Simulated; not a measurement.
# S_O in SrO (Fm-3m), charge −1, part 2 of 2

Wanted: the geometry of S_O at charge −1 in SrO (Fm-3m), and the states that it brings. We take a cell of 54 host atoms with 1 O taken out and 1 S put in.

Plane-wave PAW DFT, r2SCAN; relaxation and single points of a defect supercell at fixed charge in a uniform background.

So far: Starting point; Relaxing the atoms, r2SCAN.

## Step 3: Single point on the relaxed structure

Level of this step: plane-wave PAW DFT, r2SCAN; single point of a charged defect supercell on the structure relaxed with r2SCAN; PAW set soft_1.

Defect states can disperse in a cell of this size, so the energy is taken again at a 2×2×2 shifted mesh, on the relaxed structure. This run also reports how far each state near the gap is spread, and the spin density at the nuclei.

The sampling is now a 2×2×2 shifted mesh.

File qm1_M1.point/input.yaml:

```yaml
crystal:
  checkpoint: "../qm1_M1.relax.run"
  host: checkpoint
total_charge: -1
basis:
  ecutwfc: 500
  xc_grid: 2
hamiltonian:
  xc: r2scan
  pseudopotentials: { kind: paw, paw: { folder: soft_1 } }
kpoints:
  mp_grid: { grid: [2, 2, 2], shift: [0.5, 0.5, 0.5] }
magnetization:
  spin_polarized: true
  initial_magnetization: 1
  spin_locking: { lock_magnetization: hard }
scf:
  occupations: { method: fermi_dirac, width: 0.01 }
  max_iter: 100
output:
  forces: true
  eigenvalues: true
  charged_corrections:
    epsilon: 3.86
    static_epsilon: 21.43
    defect_position: [0.666667, 0.666667, 0.333333]
  eigenstates: { localisation: true }
  populations: true
  efg: {}
  band_densities: [{ bands: [v1, v1] }, { bands: [c1, c1] }]
  write_density: true
  write_potential: true
  volumetric_format: npy
checkpoint:
  read: "../qm1_M1.relax.run"
  write: "../qm1_M1.point.run"
  compress: false
  write_wavefunctions: false
  write_every: 100000
```

Command:

```bash
$ dft run input.yaml --threads 4 --pin off --max-ram 15073MiB --backend cpu --events-out ev --progress --plain --runs-dir out
```

Numbers of over 12 decimals in the logs are rounded to 6 here.

The program printed:

```text
[...]
crystal.checkpoint: the structure is that of <dir>, a `relax` run, at its step 6: its result, under r2scan at a charge of -1 e; 54 atoms read, 0 with a starting moment; crystal.structure_sha256 for this input is
Sr: output.efg is read without spin–orbit coupling, which moves field gradients at and beside such atoms by some per cent and up to a factor of two; PAW files take it under magnetization.noncollinear and magnetization.spin_orbit
[...]
Crystal: 54 atoms, lattice volume = 927.516 Å³
Basis set: ecut = 500 eV, 23505 PW (Γ), exchange–correlation on 160×160×160 points (8 copies of the dense FFT grid, shifted against one another)
Bands: 271, of which v1, the nominal top of the filled ones, is band 217 counted from 1 (216 counted from 0)
Symmetry: 1 space group operations
[...]
k-points: 4 of 8 (time reversal used)
[...]
Stability of the state it starts from, as read at its close in the collinear treatment: not read, because the mixer in use, unlike msr1, does not test its closes by its own steps (another_mixer); its run was given moments
Starting moments: Σ|m| = 1 μB on 54 of 54 sites; this step starts from the density that it was given
[...]
SCF iter  10: F=-111756.558918 eV  HF=-111756.558918 eV  |F-HF|=3.00e-9  |Δ(HF+E_count)|=   2.92e-8  Δρ=7.13e-7 (↑7.10e-7 ↓7.13e-7)  dr2=7.96e-9  dr2_τ=2.60e-10  dr2_m=4.20e-11  M=1.000 μB ∫|m|=1.138 μB  ethr=9.68e-12  ⟨swp⟩=8.9  Hψ=13254  notcnv=0
SCF 1 converged in 10 iterations: F = -111756.558918 eV  dr2 = 7.96e-9
[...]
this state was not tested for a lower state beside it, because the mixer in use, unlike msr1, does not test its closes by its own steps (another_mixer; see scf.mixing.algorithm and scf.lower_state_search)
SCF converged after 10 iterations
Magnetization: 1.0000 μB (217.0000 up, 216.0000 down)
Absolute magnetization: 1.1319 μB (∫|ρ↑−ρ↓|, with the PAW one-centre terms)
[...]
Per-site moments (μB) at R_I (Å): [(0.00931436, 1.050523), (-0.000998124, 1.010968), (0.00932083, 1.050762), [... 51 left out ...]
Free energy (F): -111756.558918 eV
[...]
Internal energy: -111756.556776 eV  (E = F + TS)
E sigma→0 (E₀):  -111756.557847 eV
Entropy (-TS):   -0.002142 eV (-0.040 meV/atom)
Fermi energy:    11.668760 (↑ 11.763340, ↓ 9.603454) eV
[...]
--- Forces (eV/Å), atoms counted from 1 ---
  atom   1  Sr     0.02609922    -0.05512647     0.01761835
  atom   2  O     -0.02176049     0.03304598    -0.01367341
  [... 24 atoms left out ...]
  atom  27  Sr     0.03216408    -0.05709857     0.02628854
  [... 3 atoms left out ...]
  atom  31  Sr    -0.05887319     0.02812991     0.03372522
  [... 1 atom left out ...]
  atom  33  Sr    -0.04106351     0.06391656    -0.03241516
  atom  34  O      0.03217405    -0.03970639     0.02242951
  [... 8 atoms left out ...]
  atom  43  Sr     0.04266326     0.03698061    -0.06312326
  [... 1 atom left out ...]
  atom  45  Sr    -0.03737074    -0.02478244     0.05443975
  atom  46  O      0.01993439     0.02296877    -0.04079500
  [... 1 atom left out ...]
  atom  48  O      0.00157306     0.00682882    -0.00608484
  atom  49  Sr     0.06695747    -0.03703821    -0.02992838
  [... 2 atoms left out ...]
  atom  52  S      0.00054620    -0.00026767     0.00127907
  [... 2 atoms left out ...]
  max |Σ_I F_I| component: 5.78e-4 eV/Å
--- PAW observables at the nuclei: V_zz in 10²¹ V/m², potentials from the cell's mean, atoms counted from 1 ---
  [... 52 lines on atoms farther from the defect left out ...]
  atom  27  Sr V_zz =    -5.503087   η = 0.0422   by run symmetry: allowed
            electrostatic potential = -5511.514278 V   contact ρ = 414136.468928 e/Å³   contact ρ_s (e/Å³): all electrons -0.079186, valence -0.087485
  [... 6 lines on atoms farther from the defect left out ...]
  atom  31  Sr V_zz =    -5.476598   η = 0.0442   by run symmetry: allowed
[...]
atom  33  Sr V_zz =    -5.529934   η = 0.0409   by run symmetry: allowed
[...]
atom  34  O  V_zz =    -0.369521   η = 0.9260   by run symmetry: allowed
[...]
atom  43  Sr V_zz =    -5.504279   η = 0.0436   by run symmetry: allowed
[...]
atom  45  Sr V_zz =    -5.508394   η = 0.0381   by run symmetry: allowed
[...]
atom  46  O  V_zz =    -0.374525   η = 0.9404   by run symmetry: allowed
[...]
atom  48  O  V_zz =    -0.372428   η = 0.6806   by run symmetry: allowed
[...]
atom  49  Sr V_zz =    -5.503240   η = 0.0432   by run symmetry: allowed
[...]
atom  52  S  V_zz =    -0.042067   η = 0.6766   by run symmetry: allowed
[...]
--- Charged-cell corrections in eV (Makov–Payne, q = -1.000 e, ε = 3.860 of the electrons, 21.430 with the ions) ---
[...]
E_corr1          = +0.552417  (monopole, q²α_M/2εL)
  F Makov-Payne    = n/a  (the rows are of the electrons' constant alone; dft place-levels tells what screens the charge)
[...]
--- Band table (eV; the first three rows and the last of 8) ---
[...]
[... further k-points left out ...]
--- Löwdin populations: 54 sites ---
  site symbol       q [e]    m [muB]
     0     Sr      8.3317     0.0010
     1      O      7.3844    -0.0019
  [... 24 atoms left out ...]
    26     Sr      8.3424     0.0010
  [... 3 atoms left out ...]
    30     Sr      8.3424     0.0010
  [... 1 atom left out ...]
    32     Sr      8.3425     0.0010
    33      O      7.3759    -0.0019
  [... 8 atoms left out ...]
    42     Sr      8.3425     0.0010
  [... 1 atom left out ...]
    44     Sr      8.3424     0.0010
    45      O      7.3758    -0.0019
  [... 1 atom left out ...]
    47      O      7.3774    -0.0021
    48     Sr      8.3424     0.0010
  [... 2 atoms left out ...]
    51      S      7.3380    -0.0028
  [... 2 atoms left out ...]
  spilling = 0.020351 (of n_electrons = 433.000000)
--- Band densities, each state counted as filled ---
  window                                       electrons  max residual (eV)  cut levels
  bands: [v1, v1]                    1.000000 + 1.000000             2.8e-4           0
  bands: [c1, c1]                    1.000000 + 1.000000             3.4e-4           0
```

Run time: 6 min. Hardware: 4 threads of Arm Neoverse V1, shared host; peak memory 6.4 GiB.

The column dr2 measures how far the density is from self-consistency, as an energy; F and HF (Harris–Foulkes) agree once it is small.

Under r2SCAN at a 2×2×2 shifted mesh the largest force component on this structure is 0.07 eV/Å.

From eigenstates.tsv, first k-point; energies on the run's zero. The participation number counts the atoms that a state is spread over, of 54; bands count from 0.

```csv
spin,band,energy (eV),occupation,participation,largest share on,share
down,210,7.426,1.00,24.2,O6,0.07
down,211,7.480,1.00,21.6,O6,0.07
down,212,7.482,1.00,21.8,O6,0.07
down,213,7.540,1.00,8.6,S52,0.30
down,214,7.618,1.00,10.2,S52,0.26
down,215,7.620,1.00,10.0,S52,0.27
down,216,11.798,0.00,48.9,Sr21,0.03
down,217,11.822,0.00,49.3,Sr49,0.03
down,218,11.900,0.00,48.0,S52,0.04
down,219,12.274,0.00,47.9,Sr31,0.03
down,220,12.289,0.00,48.1,Sr33,0.03
up,211,7.480,1.00,21.8,O6,0.07
up,212,7.482,1.00,21.9,O6,0.07
up,213,7.535,1.00,8.8,S52,0.29
up,214,7.615,1.00,10.7,S52,0.25
up,215,7.617,1.00,10.4,S52,0.26
up,216,11.746,0.85,48.9,Sr21,0.03
up,217,11.780,0.15,49.2,Sr49,0.03
up,218,11.861,0.00,47.9,S52,0.04
up,219,12.222,0.00,47.9,Sr31,0.03
up,220,12.248,0.00,48.1,Sr33,0.03
up,221,12.416,0.00,48.4,Sr7,0.03
```

Löwdin populations of the atoms near the centre, and their excess over far atoms of the same element, which can also hold differences between inequivalent host sites (the log counts sites from 0):

```
atom  distance from the centre (Å)  electrons  excess
 S52                          0.01      7.338       -
Sr27                          2.75      8.342   0.011
Sr45                          2.75      8.342   0.011
Sr33                          2.75      8.342   0.011
Sr43                          2.75      8.342   0.011
Sr31                          2.75      8.342   0.011
Sr49                          2.76      8.342   0.011
 O48                          3.68      7.377  -0.002
```

The atoms' spheres hold 0.23 of the 1 μB, none over 0.01 μB.

Isotropic hyperfine couplings from the contact spin densities (Fermi contact term with core polarisation, no dipolar part), the largest:

```
atom  isotope  distance from the centre (Å)  contact spin density (e/Å³)  A (MHz)
 S52      33S                          0.01                      -0.0714     -3.6
Sr33     87Sr                          2.75                      -0.0797      2.3
Sr43     87Sr                          2.75                      -0.0797      2.3
Sr27     87Sr                          2.75                      -0.0792      2.3
Sr49     87Sr                          2.76                      -0.0791      2.3
Sr31     87Sr                          2.75                      -0.0791      2.3
Sr45     87Sr                          2.75                      -0.0790      2.3
Sr21     87Sr                          5.76                      -0.0745      2.1
Sr47     87Sr                          5.77                      -0.0745      2.1
Sr13     87Sr                          5.77                      -0.0741      2.1
```

Electrostatic potential energy in the ac plane at fractional y = 0.667, through the centre, with atoms of O and S within 0.45 Å of it. With pseudopotentials it is smooth inside the atoms' cores, unlike the true potential.

Ten even steps from '_' (-29 eV) to '@' (13 eV), each cell a mean:
```
____++@@@@@@@@@@@@++..__--@@@@@@@@@@@@**..__::%%@@@@@@@@@@%%--
**++%%@@@@@@@@@@@@@@%%**##@@@@@@@@@@@@@@%%****@@@@@@@@@@@@@@@@
@@@@@@@@@@@@@@@@@@@@@@@@@@@@@@@@@@@@@@@@@@@@@@@@@@@@@@@@@@@@@@
@@@@@@@@@@@@@@@@@@@@@@@@@@@@@@@@@@@@@@@@@@@@@@@@@@@@@@@@@@@@@@
@@@@@@@@@@@@@@@@@@@@@@@@@@@@@@@@@@@@@@@@@@@@@@@@@@@@@@@@@@@@@@
@@@@@@@@@@@@@@@@@@@@@@@@@@@@@@@@@@@@@@@@@@@@@@@@@@@@@@@@@@@@@@
++@@@@@@@@@@@@@@**::--##@@@@@@@@@@@@%%--::++@@@@@@@@@@@@@@++--
__--%%@@@@@@@@@@**____..##@@@@@@@@@@%%::____==@@@@@@@@@@@@==__
__..**@@@@@@@@@@@@++....++@@@@@@@@@@@@##::__::%%@@@@@@@@@@%%--
##**%%@@@@@@@@@@@@@@%%##%%@@@@@@@@@@@@@@@@####@@@@@@@@@@@@@@@@
@@@@@@@@@@@@@@@@@@@@@@@@@@@@@@@@@@@@@@@@@@@@@@@@@@@@@@@@@@@@@@
@@@@@@@@@@@@@@@@@@@@@@@@@@@@@@@@@@@@@@@@@@@@@@@@@@@@@@@@@@@@@@
@@@@@@@@@@@@@@@@@@@@@@@@@@@@@@@@@@@@@@@@@@@@@@@@@@@@@@@@@@@@@@
@@@@@@@@@@@@@@@@@@@@@@@@@@@@@@@@@@@@##**##%%@@@@@@@@@@@@@@@@@@
==%%@@@@@@@@@@@@**--==%%@@@@@@@@@@%%==____--##@@@@@@@@@@@@++::
__::%%@@@@@@@@@@**____::##@@@@@@@@@@++__..__..##@@@@@@@@@@++__
__..++@@@@@@@@@@@@==____==@@@@@@@@@@%%--______==%%@@@@@@@@@@==
##**%%@@@@@@@@@@@@@@%%**%%@@@@@@@@@@@@%%**--::**%%@@@@@@@@@@@@
@@@@@@@@@@@@@@@@@@@@@@@@@@@@@@@@@@@@@@@@@@%%%%%%@@@@@@@@@@@@@@
@@@@@@@@@@@@@@@@@@@@@@@@@@@@@@@@@@@@@@@@@@@@@@@@@@@@@@@@@@@@@@
@@@@@@@@@@@@@@@@@@@@@@@@@@@@@@@@@@@@@@@@@@@@@@@@@@@@@@@@@@@@@@
@@@@@@@@@@@@@@@@@@@@@@@@@@@@@@@@@@@@@@@@@@@@@@@@@@@@@@@@@@@@@@
++%%@@@@@@@@@@@@##--==##@@@@@@@@@@@@%%====##@@@@@@@@@@@@@@**--
__--%%@@@@@@@@@@##____..##@@@@@@@@@@%%::____++@@@@@@@@@@@@++__
```
Columns run along a (10.9 Å; values clipped at the 3rd and 97th percentile), rows up along c (10.9 Å). Atoms in or near the plane, at fractional coordinates: O at (0.00, 0.00), O at (0.00, 0.33), O at (0.00, 0.67), O at (0.33, 0.00), O at (0.33, 0.33), O at (0.33, 0.67), O at (0.67, 0.00), S at (0.67, 0.33), O at (0.67, 0.67).

Valence density in the ac plane at fractional y = 0.667, through the centre, with atoms of O and S within 0.45 Å of it. It is the smooth field of the valence electrons, not physical close to the nuclei.

Ten steps, logarithmic in the rise over the least value, from '_' (0.1 e/Å³) to '@' (7.0 e/Å³), each cell a mean:
```
@@@@**--..____..==##@@@@##==::____..--**%%@@%%++::______::++##
****++--..______..--++****==::______..--++****==::..______::==
::----::..________..::----::..__________..------::__________..
____....____________________________________....______________
______________........____________........______________......
--..________..--====--::..______..::======--..________::--====
##==::______::==**%%##++--..____..--++##%%**==::______::==**##
@@%%++::____..--**@@@@%%**::______::++%%@@@@##==..____..==##@@
@@%%**--..____..==##@@%%##==..______--**%%@@%%++::______::++%%
****++--..______..--++**++--..______..::==****==::..______::==
::----::..__________..::::::..__________..::::::..__________..
____..______________________________..________________________
______________......____________..::::::::..____________......
--..________..--====--::______..::--==++==--::..______..--====
##++::..____::==**####++--..____::==++**++++==--..____::==**%%
@@%%++::____..--**@@@@%%++::____..--++++====++==::..__..==##@@
@@%%**--..____::==##@@@@##==..____::==++++++++++--::____::++##
++**++--..______..--++**++--::______::--++++++++==::______::--
::----::..________..::----::..________..::--==----::________..
____..__________________..________________....::....__________
______________......______________......________________......
--..________..::====--::..______..::--==--::..________..--====
##++::______..--**####++--..____..--++####**--..______::==**##
@@%%++::____..--**@@@@%%**--..____::++%%@@@@**--..____..==##@@
```
Columns run along a (10.9 Å), rows up along c (10.9 Å). Atoms in or near the plane, at fractional coordinates: O at (0.00, 0.00), O at (0.00, 0.33), O at (0.00, 0.67), O at (0.33, 0.00), O at (0.33, 0.33), O at (0.33, 0.67), O at (0.67, 0.00), S at (0.67, 0.33), O at (0.67, 0.67).

From the caveats of place-levels on the r2SCAN run of this state at a 2×2×2 shifted mesh, each cut to its opening words:

- charge −1 (1 μB): it parts from the run at its places by a charge that spreads by about 4 Å along one vector (1.5 Å or more is wide), by its potential at epsilon 3.86, taken for [...]
- charge −1 (1 μB): a band-filling correction moves a carrier to the host's band edge, which changes its energy by -0.221 eV
- charge −1 (1 μB): its alignment with the host at atomic sites is doubtful: the cell is too small to show whether the defect's potential has decayed: take a larger one
- charge −1 (1 μB): its moments are held at its close (magnetization.spin_locking), by a field of 0.086 eV a Bohr magneton, and its energy and levels are of the state that this [...]
- charge −1 (1 μB): flagged: stability check not made

## Step 4: What came out

| Item | Value |
| --- | --- |
| charge | −1 |
| total moment | 1.00 μB, locked in the input |
| energy gained in the first finished relaxation of this state as set up | 1.98 eV, from the randomly displaced start |
| largest displacement from the ideal sites | 0.17 Å |
| neighbours of S52 | Sr 2.75, Sr 2.75, Sr 2.75, Sr 2.75, Sr 2.75, Sr 2.75 Å |
| move of S52 off its site | 0.00 Å |
| states at the filling edge | filled in part |

**Reading.** At charge −1 the cell relaxes by 1.98 eV from its start (a figure that depends in part on that start) in its first finished relaxation; after the last one (r2SCAN) atoms stand up to 0.17 Å from the ideal sites. place-levels (r2SCAN) holds charge −1 at 1 μB, and puts (0/−1) at 3.83 eV (with band filling) above the valence top, with a gap of 3.80 eV. The energy fell by 1.976 eV from the randomly displaced start; against the sites as typed, Sr33 ends farthest off, by 0.17 Å, once the mean shift is taken out. Against a neutral run at the same places, place-levels reads the difference in charge as wide (3.99 Å where it is widest against the cell, wide from 1.55 Å); the carrier so read can be that of either run. Under r2SCAN at a 2×2×2 shifted mesh, some levels at the filling edge are filled in part, under a smearing of 0.01 eV. Under r2SCAN at a 2×2×2 shifted mesh, the place-levels run that reads this state adds a band-filling term of -0.22 eV, which it does where it finds carriers beyond a band edge of the host. Under r2SCAN the spin or a carrier reads as spread out; as far as it is, those hyperfine couplings shrink as the cell grows and aren't those of a centre alone. Limits: r2SCAN makes the gap too small and tends to spread out bound carriers.

[Logs are printed without paths, hosts, clocks, repeated set-up lines and the standing remarks that a program may print on its own settings, such as how far it seeks lower states.]

[Hosts, paths, dates, database ids (printed as entryN), source tags and the programs' standing remarks are cut or masked in the printed files.]

[A defect's name tells the site on which it was built; relaxed atoms can leave that site.]

[For some hosts the program warned that the k-mesh of the response run may be too coarse for force constants and the static dielectric constant; such warnings are not shown here.]
